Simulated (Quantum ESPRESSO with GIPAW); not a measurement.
## 27Al and 75As NMR of AlAs, calculated

Aim: the magnetic shielding of every site in AlAs.

Solid-state NMR of this phase has given these values. 27Al isotropic shift 131 ppm, in “Application of 27Al NMR Techniques to Structure Determination in Solids” (Application of 27Al NMR Techniques to Structure Determination in Solids, 1992), quoting earlier work. Shifts are on the scales named with the reference lines below.

Main program and level: Quantum ESPRESSO with GIPAW 8.0dev (patched build); DFT, PBEsol, plane-wave PAW (pslibrary 1.0.0 recipes), scalar-relativistic, GIPAW; a patched development version of the program.

Report form: the programs' logs are mostly left out.

## (1) The structure

The structure is cubic, space group F-43m (No. 216). The conventional cell has a = 5.661 Å, b = 5.661 Å, c = 5.661 Å, α = 90.00°, β = 90.00°, γ = 90.00°. Nearest to As lie 4 Al at 2.45 Å. Al has 4 As at 2.45 Å nearest. Farther neighbours are not listed.

The cell is an entry of the Crystallography Open Database.

## (2) The SCF step

The shielding is a linear response of the occupied states, which this run provides. It is converged far beyond what an energy needs, since the response uses the wavefunctions themselves. No empty states are asked for: the response is solved without them. The mesh has a spacing of 0.18 Å⁻¹ at most. The PAW files were made with ld1.x from the pslibrary 1.0.0 recipes, with GIPAW reconstruction switched on.

Input file scf.in:

```
&control
  calculation = 'scf'
  prefix = 'x'
  outdir = './tmp/'
  pseudo_dir = './'
/
&system
  ibrav = 0
  nat = 2
  ntyp = 2
  ecutwfc = 55
  ecutrho = 330
  nbnd = 9
/
&electrons
  conv_thr = 1.0d-10
  mixing_beta = 0.7
  electron_maxstep = 100
/
ATOMIC_SPECIES
  As 74.922 As.pbesol-dn-kjpaw_psl.1.0.0-gipaw.UPF
  Al 26.982 Al.pbesol-n-kjpaw_psl.1.0.0-gipaw.UPF
CELL_PARAMETERS angstrom
  0.00000000 2.83040000 2.83040000
  2.83040000 0.00000000 2.83040000
  2.83040000 2.83040000 0.00000000
ATOMIC_POSITIONS crystal
  As 0.25000000 0.25000000 0.25000000
  Al 0.00000000 0.00000000 0.00000000
K_POINTS automatic
  11 11 11 0 0 0
```

Command:

```
$ mpirun -np 4 pw.x -nk 4 -in scf.in > scf.out
```

Run time: 10 s. Hardware: 4 MPI ranks of Arm Neoverse V1, shared host; peak memory 0.42 GiB.

It converged in 10 cycles to an estimated accuracy of 6e-11 Ry, on 56 irreducible k-points.

## (3) GIPAW: job nmr

A uniform field breaks periodicity, so gipaw.x applies it as a wave of small q and takes the limit. It solves for the first-order states, builds the induced current and gets the field at each nucleus by Biot–Savart; the PAW spheres add what the smooth waves miss near the nuclei. pawproj makes the reconstruction use the PAW data sets' own projectors.

Input file nmr.in:

```
&inputgipaw
  job = 'nmr'
  prefix = 'x'
  tmp_dir = './tmp/'
  restart_mode = 'from_scratch'
  verbosity = 'low'
  q_gipaw = 0.01
  spline_ps = .true.
  conv_threshold = 1.0d-11
  use_nmr_macroscopic_shape = .false.
  pawproj(1) = .true.
  pawproj(2) = .true.
/
```

Command:

```
$ mpirun -np 4 gipaw.x -in nmr.in > nmr.out
```

The job ended after 2.1 min (4 MPI ranks; peak memory 0.28 GiB).

The f-sum rule is met to 0.011 of 10.2 (0.1 %). Converged shieldings require that this miss be small, but a small miss does not prove them.

From the symmetric part of each tensor, with principal values σ11 ≤ σ22 ≤ σ33: σ_iso is their mean, the span is σ33 − σ11 and the skew 3(σ_iso − σ22)/span. (gipaw.x prints an anisotropy in another convention.)

| site | atom no. | atoms in cell | σ_iso (ppm) | span (ppm) | skew |
| --- | --- | --- | --- | --- | --- |
| As | 1 | 1 | 1501 | 0 | - |
| Al | 2 | 1 | 392.0 | 0.0 | - |

The macroscopic shape term is switched off. For a spherical sample the valence susceptibility of this run would add about 10 ppm to every site, a rough estimate, since the susceptibility converges slowly and lacks part of the PAW terms. Differences within the crystal don't depend on it, but shieldings of different compounds can't be compared to better than a few ppm without it.

As and Al sit on cubic site symmetry, where the tensor must be isotropic.

## (4) Sites, surroundings and shifts

A shielding is counted from the bare nucleus and a shift from a reference compound, with the opposite sign. A fitted line does better than one reference, as its slope takes up part of the functional's error.

To turn shieldings into shifts, lines fitted to measured solids are used. 27Al bound to N, or without O or F neighbours: δ = (541.4 − σ) / 0.839, zero at aqueous Al3+, fitted to 4 measured values, from AlCl3, AlN, AlP and KAlH4, with a scatter of 2.1 ppm r.m.s., with σ taken with the shape term of a sphere (10.2 ppm here). Kinds of site that fitted badly were split off after the misses were seen, so the scatter is that of the points kept.

Covalently bonded atoms count as neighbours within 1.18 times the sum of their radii. Otherwise a cation's neighbours lie within 1.2 times its shortest bond (1.3 for large cations, each anion's radius taken off where they differ), and an anion's are the cations that count it.

| site | atom no. | atoms in cell | surroundings | bonds (Å) | δ_iso (ppm) |
| --- | --- | --- | --- | --- | --- |
| As | 1 | 1 | AsAl4 | 2.451 | - |
| Al | 2 | 1 | AlAs4 | 2.451 | 165.9 |

## (5) Comparison with the measured values

| quantity | site | measured | calculated | difference |
| --- | --- | --- | --- | --- |
| 27Al isotropic shift (ppm) | Al | 131 | 165.9 | +34.9 |

## (6) Results

```
27Al shift                        : 165.9 ppm
75As shielding without shape term : 1501 ppm
```

**Reading.** 27Al has one site (AlAs4), with isotropic shift 165.9 ppm. Verdict on the shifts: 27Al poor, missed by 35 ppm at most, 16.2 times the scatter of its line. No sound run at another cutoff or mesh is at hand, so convergence rests on the f-sum rule and on experience with these files. This build of gipaw.x prints that it is not audited and that its numbers are no references by themselves. It also reports spline_ps as false although the input sets it; why was not traced.

[Logs are printed without paths, hosts, clocks, repeated set-up lines and the standing remarks that a program may print on its own settings, such as how far it seeks lower states.]

[Hosts, paths, dates, database ids (printed as entryN), source tags and the programs' standing remarks are cut or masked in the printed files.]

[Where no reference line passes its bar on scatter, no shift is given, so a measured shift of this compound may stand uncompared.]
